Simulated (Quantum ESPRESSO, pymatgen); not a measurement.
# ZnF2: relaxed cells against the measured structure

A determination of ZnF2 (doi:10.1107/S0108768100017353, 2001; from the Crystallography Open Database) has the symmetry P4_2/mnm by its coordinates and, in the standard setting, a = 4.7038 Å, c = 3.1336 Å, at 293 K. Of 2 other database entries left by a screen for date, conditions and known doubts (one for each paper, copies merged, outliers from papers on other subjects dropped), 2 agree within 0.3 % on the edges; their volumes differ by 0.0 to +0.1 %. The calculations give a static lattice, without the thermal and zero-point expansion that the measured cell holds, so a cell somewhat smaller than measured can be the better one. The base settings aren't converged: a higher cutoff moves the PBE volume by +0.7 %. How near does each level of theory come, and at what cost?

Calculated with Quantum ESPRESSO 7.5; plane-wave DFT, scalar-relativistic, without spin-orbit coupling; levels PBE, PBEsol, LDA, vdW-DF-cx, rVV10 and PBE-D3(BJ), program as each step says.

### 1. The structure

It takes space group P4_2/mnm (No. 136, tetragonal). The conventional cell has a = 4.704 Å, b = 4.704 Å, c = 3.134 Å, α = 90.00°, β = 90.00°, γ = 90.00°. Nearest to Zn lie 6 F at 2.02 to 2.04 Å. Nearest to F lie 3 Zn at 2.02 to 2.04 Å. Farther neighbours and most contacts between anions are not listed.

### 2. PBE, the base run (Quantum ESPRESSO, GBRV 1.5 ultrasoft)

The work starts with PBE at the base settings of this series. The cutoff is 544 eV.

Contents of pw.in:

```
&control
  calculation = 'vc-relax'
  pseudo_dir = './'
  outdir = './tmp'
  disk_io = 'none'
  tstress = .true.
  tprnfor = .true.
  forc_conv_thr = 3.89e-04
  etot_conv_thr = 1.0e-4
  nstep = 60
/
&system
  ibrav = 0
  nat = 6
  ntyp = 2
  ecutwfc = 40
  ecutrho = 240
  occupations = 'smearing'
  smearing = 'fd'
  degauss = 0.00367
/
&electrons
  conv_thr = 3.0e-08
  mixing_beta = 0.4
  electron_maxstep = 120
/
&ions
/
&cell
  press_conv_thr = 0.15
/
ATOMIC_SPECIES
  Zn 65.380 zn_pbe_v1.uspp.F.UPF
  F 18.998 f_pbe_v1.4.uspp.F.UPF
CELL_PARAMETERS angstrom
  4.70380000 0.00000000 0.00000000
  0.00000000 4.70380000 0.00000000
  0.00000000 0.00000000 3.13360000
ATOMIC_POSITIONS crystal
  Zn 0.00000000 0.00000000 0.00000000
  Zn 0.50000000 0.50000000 0.50000000
  F 0.30350000 0.30350000 0.00000000
  F 0.19650000 0.80350000 0.50000000
  F 0.69650000 0.69650000 0.00000000
  F 0.80350000 0.19650000 0.50000000
K_POINTS automatic
  6 6 9 0 0 0
```

On the command line:

```bash
$ OMP_NUM_THREADS=1 mpirun -n 4 pw.x -nk 4 -in pw.in > pw.x.log
```

What it wrote:

```text
Program PWSCF v.7.5 starts

     This program is part of the open-source Quantum ESPRESSO suite
     for quantum simulation of materials; please cite
         "P. Giannozzi et al., J. Phys.:Condens. Matter 21 395502 (2009);
         "P. Giannozzi et al., J. Phys.:Condens. Matter 29 465901 (2017);
         "P. Giannozzi et al., J. Chem. Phys. 152 154105 (2020);
          URL
     in publications or presentations arising from this work. More details at

     Parallel version (MPI & OpenMP), running on       4 processor cores
     Number of MPI processes:                 4
     Threads/MPI process:                     1

     MPI processes distributed on     1 nodes
     110593 MiB available memory on the printing compute node when the environment starts

     Current dimensions of program PWSCF are:
     Max number of different atomic species (ntypx) = 10
     Max number of k-points (npk) =  40000
     Max angular momentum in pseudopotentials (lmaxx) =  4
     Message from routine setup:
     using ibrav=0 with symmetry is DISCOURAGED, use correct ibrav instead

     K-points division:     npool     =       4
     Subspace diagonalization in iterative solution of the eigenvalue problem:
     a serial algorithm will be used

     G-vector sticks info
     --------------------
     sticks:   dense  smooth     PW     G-vecs:    dense   smooth      PW
     Sum        1489    1005    305                29285    15955    2717

     Using Slab Decomposition

     bravais-lattice index     =            0
     lattice parameter (alat)  =       8.8889  a.u.
     unit-cell volume          =     467.8836 (a.u.)^3
     number of atoms/cell      =            6
     number of atomic types    =            2
     number of electrons       =        68.00
     number of Kohn-Sham states=           41
     kinetic-energy cutoff     =      40.0000  Ry
     charge density cutoff     =     240.0000  Ry
     scf convergence threshold =      3.0E-08
     mixing beta               =       0.4000
     number of iterations used =            8  plain     mixing
     energy convergence thresh.=      1.0E-04
     force convergence thresh. =      3.9E-04
     press convergence thresh. =      1.5E-01
     Exchange-correlation=  SLA  PW   PBX  PBC
                           (   1   4   3   4   0   0   0)
     nstep                     =           60

     celldm(1)=   8.888894  celldm(2)=   0.000000  celldm(3)=   0.000000
     celldm(4)=   0.000000  celldm(5)=   0.000000  celldm(6)=   0.000000

     crystal axes: (cart. coord. in units of alat)
               a(1) = (   1.000000   0.000000   0.000000 )
               a(2) = (   0.000000   1.000000   0.000000 )
               a(3) = (   0.000000   0.000000   0.666185 )

     reciprocal axes: (cart. coord. in units 2 pi/alat)
               b(1) = (  1.000000  0.000000  0.000000 )
               b(2) = (  0.000000  1.000000  0.000000 )
               b(3) = (  0.000000  0.000000  1.501085 )

     PseudoPot. # 1 for Zn read from file:
     ./zn_pbe_v1.uspp.F.UPF
     Pseudo is Ultrasoft, Zval = 20.0
     Generated by new atomic code, or converted to UPF format
     Using radial grid of  943 points,  6 beta functions with:
                l(1) =   0
                l(2) =   0
                l(3) =   1
                l(4) =   1
                l(5) =   2
                l(6) =   2
     Q(r) pseudized with  8 coefficients,  rinner =    1.100   1.100   1.100
                                                       1.100   1.100

     PseudoPot. # 2 for F  read from file:
     ./f_pbe_v1.4.uspp.F.UPF
     Pseudo is Ultrasoft, Zval =  7.0
     Generated by new atomic code, or converted to UPF format
     Using radial grid of  799 points,  4 beta functions with:
                l(1) =   0
                l(2) =   0
                l(3) =   1
                l(4) =   1
     Q(r) pseudized with  8 coefficients,  rinner =    0.950   0.950   0.950

     atomic species   valence    mass     pseudopotential
     Zn               20.00    65.38000     Zn( 1.00)
     F                 7.00    18.99800     F ( 1.00)

     16 Sym. Ops., with inversion, found ( 8 have fractional translation)

   Cartesian axes

     site n.     atom                  positions (alat units)
         1        Zn     tau(   1) = (   0.0000000   0.0000000   0.0000000  )
         2        Zn     tau(   2) = (   0.5000000   0.5000000   0.3330924  )
         3        F      tau(   3) = (   0.3035000   0.3035000   0.0000000  )
         4        F      tau(   4) = (   0.1965000   0.8035000   0.3330924  )
         5        F      tau(   5) = (   0.6965000   0.6965000   0.0000000  )
         6        F      tau(   6) = (   0.8035000   0.1965000   0.3330924  )

     number of k points=    50  Fermi-Dirac smearing, width (Ry)=  0.0037
     [... k-point list left out ...]

     Dense  grid:    29285 G-vectors     FFT dimensions: (  48,  48,  30)

     Smooth grid:    15955 G-vectors     FFT dimensions: (  36,  36,  24)

     Estimated max dynamical RAM per process >      64.89 MB

     Estimated total dynamical RAM >     238.13 MB

     Initial potential from superposition of free atoms

     starting charge      67.9997, renormalised to      68.0000
     Starting wfcs are   42 randomized atomic wfcs

[...]
celldm(1)=   8.888894  celldm(2)=   0.000000  celldm(3)=   0.000000
     celldm(4)=   0.000000  celldm(5)=   0.000000  celldm(6)=   0.000000

     crystal axes: (cart. coord. in units of alat)
               a(1) = (   1.016740   0.000000   0.000000 )
               a(2) = (   0.000000   1.016740   0.000000 )
               a(3) = (   0.000000   0.000000   0.675775 )

     reciprocal axes: (cart. coord. in units 2 pi/alat)
               b(1) = (  0.983536  0.000000  0.000000 )
               b(2) = (  0.000000  0.983536  0.000000 )
               b(3) = (  0.000000  0.000000  1.479783 )

     PseudoPot. # 1 for Zn read from file:
     ./zn_pbe_v1.uspp.F.UPF
     Pseudo is Ultrasoft, Zval = 20.0
     Generated by new atomic code, or converted to UPF format
     Using radial grid of  943 points,  6 beta functions with:
[...]
l(6) =   2
     Q(r) pseudized with  8 coefficients,  rinner =    1.100   1.100   1.100
                                                       1.100   1.100

     PseudoPot. # 2 for F  read from file:
     ./f_pbe_v1.4.uspp.F.UPF
     Pseudo is Ultrasoft, Zval =  7.0
     Generated by new atomic code, or converted to UPF format
     Using radial grid of  799 points,  4 beta functions with:
                l(1) =   0
                l(2) =   0
                l(3) =   1
                l(4) =   1
     Q(r) pseudized with  8 coefficients,  rinner =    0.950   0.950   0.950

     atomic species   valence    mass     pseudopotential
     Zn               20.00    65.38000     Zn( 1.00)
     F                 7.00    18.99800     F ( 1.00)

     16 Sym. Ops., with inversion, found ( 8 have fractional translation)

   Cartesian axes

     site n.     atom                  positions (alat units)
         1        Zn     tau(   1) = (   0.0000000   0.0000000   0.0000000  )
         2        Zn     tau(   2) = (   0.5083699   0.5083699   0.3378873  )
         3        F      tau(   3) = (   0.3090674   0.3090674  -0.0000000  )
         4        F      tau(   4) = (   0.1993025   0.8174373   0.3378873  )
         5        F      tau(   5) = (   0.7076723   0.7076723   0.0000000  )
         6        F      tau(   6) = (   0.8174373   0.1993025   0.3378873  )

     number of k points=    50  Fermi-Dirac smearing, width (Ry)=  0.0037
     [... k-point list left out ...]

     Dense  grid:    30777 G-vectors     FFT dimensions: (  48,  48,  30)

     Smooth grid:    16777 G-vectors     FFT dimensions: (  40,  40,  30)

     Estimated max dynamical RAM per process >      68.11 MB

     Estimated total dynamical RAM >     249.88 MB

     Initial potential from superposition of free atoms

     starting charge      67.9997, renormalised to      68.0000
     Starting wfcs are   42 randomized atomic wfcs

[...]
per-process dynamical memory:    47.1 Mb

     Self-consistent Calculation

[...]
total energy              =   -1117.95372879 Ry
[...]
iteration #  7     ecut=    40.00 Ry     beta= 0.40
     Davidson diagonalization with overlap
     ethr =  5.80E-09,  avg # of iterations =  2.0

     total cpu time spent up to now is      141.8 secs

     total energy              =   -1117.95373012 Ry
     estimated scf accuracy    <       0.00000199 Ry

     iteration #  8     ecut=    40.00 Ry     beta= 0.40
     Davidson diagonalization with overlap
     ethr =  2.93E-09,  avg # of iterations =  2.0

     total cpu time spent up to now is      143.7 secs

     total energy              =   -1117.95373047 Ry
     estimated scf accuracy    <       0.00000003 Ry

     iteration #  9     ecut=    40.00 Ry     beta= 0.40
     Davidson diagonalization with overlap
     ethr =  4.43E-11,  avg # of iterations =  2.0

     total cpu time spent up to now is      146.0 secs

     total energy              =   -1117.95373049 Ry
     estimated scf accuracy    <          8.7E-09 Ry

     iteration # 10     ecut=    40.00 Ry     beta= 0.40
     Davidson diagonalization with overlap
     ethr =  1.28E-11,  avg # of iterations =  2.0

     total cpu time spent up to now is      148.3 secs

     total energy              =   -1117.95373049 Ry
     estimated scf accuracy    <          6.0E-10 Ry

     iteration # 11     ecut=    40.00 Ry     beta= 0.40
     Davidson diagonalization with overlap
     ethr =  8.84E-13,  avg # of iterations =  2.0

     total cpu time spent up to now is      150.1 secs

     End of self-consistent calculation
     [... eigenvalues left out ...]
     the Fermi energy is     5.7100 ev

!    total energy              =   -1117.95373049 Ry
     estimated scf accuracy    <          2.2E-11 Ry
     smearing contrib. (-TS)   =      -0.00000000 Ry
     internal energy E=F+TS    =   -1117.95373049 Ry

     The total energy is F=E-TS. E is the sum of the following terms:
     one-electron contribution =    -945.38387242 Ry
     hartree contribution      =     500.47400995 Ry
     xc contribution           =    -122.12398057 Ry
     ewald contribution        =    -550.91988746 Ry

     convergence has been achieved in  11 iterations

     Forces acting on atoms (cartesian axes, Ry/au):

[...]
atom    2 type  1   force =     0.00000000    0.00000000   -0.00000000
     atom    3 type  2   force =     0.00000475    0.00000475    0.00000000
     atom    4 type  2   force =    -0.00000475    0.00000475   -0.00000000
     atom    5 type  2   force =    -0.00000475   -0.00000475    0.00000000
     atom    6 type  2   force =     0.00000475   -0.00000475    0.00000000

     Total force =     0.000013     Total SCF correction =     0.000002
     SCF correction compared to forces is large: reduce conv_thr to get better values

     Computing stress (Cartesian axis) and pressure

          total   stress  (Ry/bohr**3)                   (kbar)     P=        4.34
   0.00003046   0.00000000   0.00000000            4.48        0.00        0.00
   0.00000000   0.00003046   0.00000000            0.00        4.48        0.00
   0.00000000   0.00000000   0.00002753            0.00        0.00        4.05

     Message from routine punch:
     Nothing written, as per user request (disk_io='none')

     [... timings left out ...]
=------------------------------------------------------------------------------=
   JOB DONE.
=------------------------------------------------------------------------------=
```

It took 2.5 min on 4 MPI ranks of Intel Xeon Platinum 8259CL at 2.50GHz (Skylake/Cascade Lake), shared host; peak memory 0.44 GiB.

Step by step:

| step | energy less that of the first step (eV) | largest force (eV/Å) | volume (Å³) |
| --- | --- | --- | --- |
| 1 | 0.0000 | 0.0519 | 69.33 |
| 2 | -0.0522 | 0.0065 | 71.43 |
| 3 | -0.0597 | 0.0309 | 72.79 |
| 4 | -0.0599 | 0.0246 | 72.65 |
| 5 | -0.0600 | 0.0169 | 72.61 |
| 6 | -0.0602 | 0.0066 | 72.62 |
| 7 | -0.0602 | 0.0001 | 72.68 |
| 8 | -0.0602 | 0.0002 | 72.71 |
| 9 | -0.0602 | 0.0003 | 72.70 |
| 10 | -0.0602 | 0.0004 | 72.71 |
| 11 | -0.0742 | 0.0002 | 72.71 |

| conventional cell, symmetrised | before | after | change |
| --- | --- | --- | --- |
| a (Å) | 4.704 | 4.783 | +1.7 % |
| b (Å) | 4.704 | 4.783 | +1.7 % |
| c (Å) | 3.134 | 3.179 | +1.4 % |
| volume (Å³/atom) | 11.56 | 12.12 | +4.9 % |

Final coordinates:

```
Zn F
1.0
     4.78254    0.00000    0.00000
     0.00000    4.78254    0.00000
     0.00000    0.00000    3.17871
Zn F
2 4
Cartesian
  0.0000 0.0000 0.0000
  2.3913 2.3913 1.5894
  1.4538 1.4538 0.0000
  0.9375 3.8451 1.5894
  3.3287 3.3287 0.0000
  3.8451 0.9375 1.5894
```

Quantum ESPRESSO ends a cell relaxation with one calculation on a basis chosen anew, whose energy isn't comparable with those of the walk. The program keeps the symmetry of the start, so no distortion to lower symmetry was tested.

Conventional cell: a = 4.7825 Å (+1.67 %), c = 3.1787 Å (+1.44 %); volume 12.118 Å³ an atom.

The last calculation, on a fresh basis, leaves +0.43 GPa. That residue limits the comparison, and a cutoff test may show a larger error.

PBE: volume error +4.9 %.

### 3. PBEsol

PBEsol weakens the gradient correction of PBE to suit densely packed solids, so it should fall between LDA and PBE.

pw.in: that of step 2 with these lines changed.

```diff
@@ -32,4 +32,4 @@
 ATOMIC_SPECIES
-  Zn 65.380 zn_pbe_v1.uspp.F.UPF
-  F 18.998 f_pbe_v1.4.uspp.F.UPF
+  Zn 65.380 zn_pbesol_v1.uspp.F.UPF
+  F 18.998 f_pbesol_v1.4.uspp.F.UPF
 CELL_PARAMETERS angstrom
```

What it wrote:

```text
[banner, memory and clock lines left out]
Program PWSCF v.7.5 starts

          URL

     Message from routine setup:
     using ibrav=0 with symmetry is DISCOURAGED, use correct ibrav instead

     G-vector sticks info

     bravais-lattice index     =            0
     lattice parameter (alat)  =       8.8889  a.u.
     unit-cell volume          =     467.8836 (a.u.)^3
     number of atoms/cell      =            6
[...]
Total force =     0.000086     Total SCF correction =     0.000001

     Computing stress (Cartesian axis) and pressure

          total   stress  (Ry/bohr**3)                   (kbar)     P=        0.22
[...]
0.00000000   0.00000212   0.00000000            0.00        0.31        0.00
   0.00000000   0.00000000   0.00000027            0.00        0.00        0.04

     Message from routine punch:
     Nothing written, as per user request (disk_io='none')

     [... timings left out ...]
[key lines of the parts left out:]
!    total energy              =   -1116.91226836 Ry
the Fermi energy is     6.1607 ev
convergence has been achieved in  11 iterations
```

The job ended after 99 s (4 MPI ranks; peak memory 0.43 GiB).

Conventional cell: a = 4.7095 Å (+0.12 %), c = 3.1335 Å (0.00 %); volume 11.583 Å³ an atom.

PBEsol: volume error +0.2 %, against +4.9 % for PBE; the edges move by 1.53 % at most.

### 4. LDA

LDA binds too strongly as a rule, so it should give a small cell.

pw.in: that of step 3 with these lines changed.

```diff
@@ -32,4 +32,4 @@
 ATOMIC_SPECIES
-  Zn 65.380 zn_pbesol_v1.uspp.F.UPF
-  F 18.998 f_pbesol_v1.4.uspp.F.UPF
+  Zn 65.380 zn_lda_v1.uspp.F.UPF
+  F 18.998 f_lda_v1.4.uspp.F.UPF
 CELL_PARAMETERS angstrom
```

What it wrote:

```text
[banner, memory and clock lines left out]
Program PWSCF v.7.5 starts

          URL

     Message from routine setup:
     using ibrav=0 with symmetry is DISCOURAGED, use correct ibrav instead

     G-vector sticks info

     bravais-lattice index     =            0
     lattice parameter (alat)  =       8.8889  a.u.
     unit-cell volume          =     467.8836 (a.u.)^3
     number of atoms/cell      =            6
[...]
Total force =     0.000092     Total SCF correction =     0.000001

     Computing stress (Cartesian axis) and pressure

          total   stress  (Ry/bohr**3)                   (kbar)     P=       -1.83
[...]
0.00000000  -0.00001306   0.00000000            0.00       -1.92        0.00
   0.00000000   0.00000000  -0.00001115            0.00        0.00       -1.64

     Message from routine punch:
     Nothing written, as per user request (disk_io='none')

     [... timings left out ...]
[key lines of the parts left out:]
!    total energy              =   -1117.08953922 Ry
the Fermi energy is     6.4945 ev
convergence has been achieved in  11 iterations
```

It took 2.3 min on 4 MPI ranks; peak memory 0.43 GiB; 9.1 min of CPU time.

Conventional cell: a = 4.6297 Å (-1.58 %), c = 3.0938 Å (-1.27 %); volume 11.052 Å³ an atom.

The last calculation, on a fresh basis, leaves -0.18 GPa. That residue limits the comparison, and a cutoff test may show a larger error.

LDA: volume error -4.4 %, against +4.9 % for PBE; the edges move by 3.20 % at most.

### 5. vdW-DF-cx

vdW-DF-cx is a nonlocal functional that holds dispersion in the density itself; it runs on the PBE potentials.

pw.in: that of step 4 with these lines changed.

```diff
@@ -20,2 +20,3 @@
   degauss = 0.00367
+  input_dft = 'vdw-df-cx'
 /
@@ -32,4 +33,4 @@
 ATOMIC_SPECIES
-  Zn 65.380 zn_lda_v1.uspp.F.UPF
-  F 18.998 f_lda_v1.4.uspp.F.UPF
+  Zn 65.380 zn_pbe_v1.uspp.F.UPF
+  F 18.998 f_pbe_v1.4.uspp.F.UPF
 CELL_PARAMETERS angstrom
```

What it wrote:

```text
[banner, memory and clock lines left out]
Program PWSCF v.7.5 starts

          URL

     IMPORTANT: XC functional enforced from input :
     Exchange-correlation= VDW-DF-CX
                           (   1   4  27   0   1   0   0)
     Any further DFT definition will be discarded
     Please, verify this is what you really want

     Message from routine setup:
     using ibrav=0 with symmetry is DISCOURAGED, use correct ibrav instead

[...]
Message from routine punch:
     Nothing written, as per user request (disk_io='none')

     [... timings left out ...]
Note: The following floating-point exceptions are signalling: IEEE_UNDERFLOW_FLAG IEEE_DENORMAL
Note: The following floating-point exceptions are signalling: IEEE_UNDERFLOW_FLAG IEEE_DENORMAL
Note: The following floating-point exceptions are signalling: IEEE_UNDERFLOW_FLAG IEEE_DENORMAL
Note: The following floating-point exceptions are signalling: IEEE_UNDERFLOW_FLAG IEEE_DENORMAL
[key lines of the parts left out:]
!    total energy              =   -1116.87968568 Ry
the Fermi energy is     6.2378 ev
convergence has been achieved in  10 iterations
```

It took 3.1 min on 4 MPI ranks; peak memory 0.56 GiB; 12 min of CPU time.

Conventional cell: a = 4.7223 Å (+0.39 %), c = 3.1475 Å (+0.44 %); volume 11.698 Å³ an atom.

vdW-DF-cx: volume error +1.2 %, against +4.9 % for PBE; the edges move by 1.26 % at most.

(Part 1 of 2 ends here.)

[Logs are printed without paths, hosts, clocks, repeated set-up lines and the standing remarks that a program may print on its own settings, such as how far it seeks lower states.]

[Hosts, paths, dates, database ids (printed as entryN), source tags and the programs' standing remarks are cut or masked in the printed files.]

[Quantum ESPRESSO's closing line is left out.]
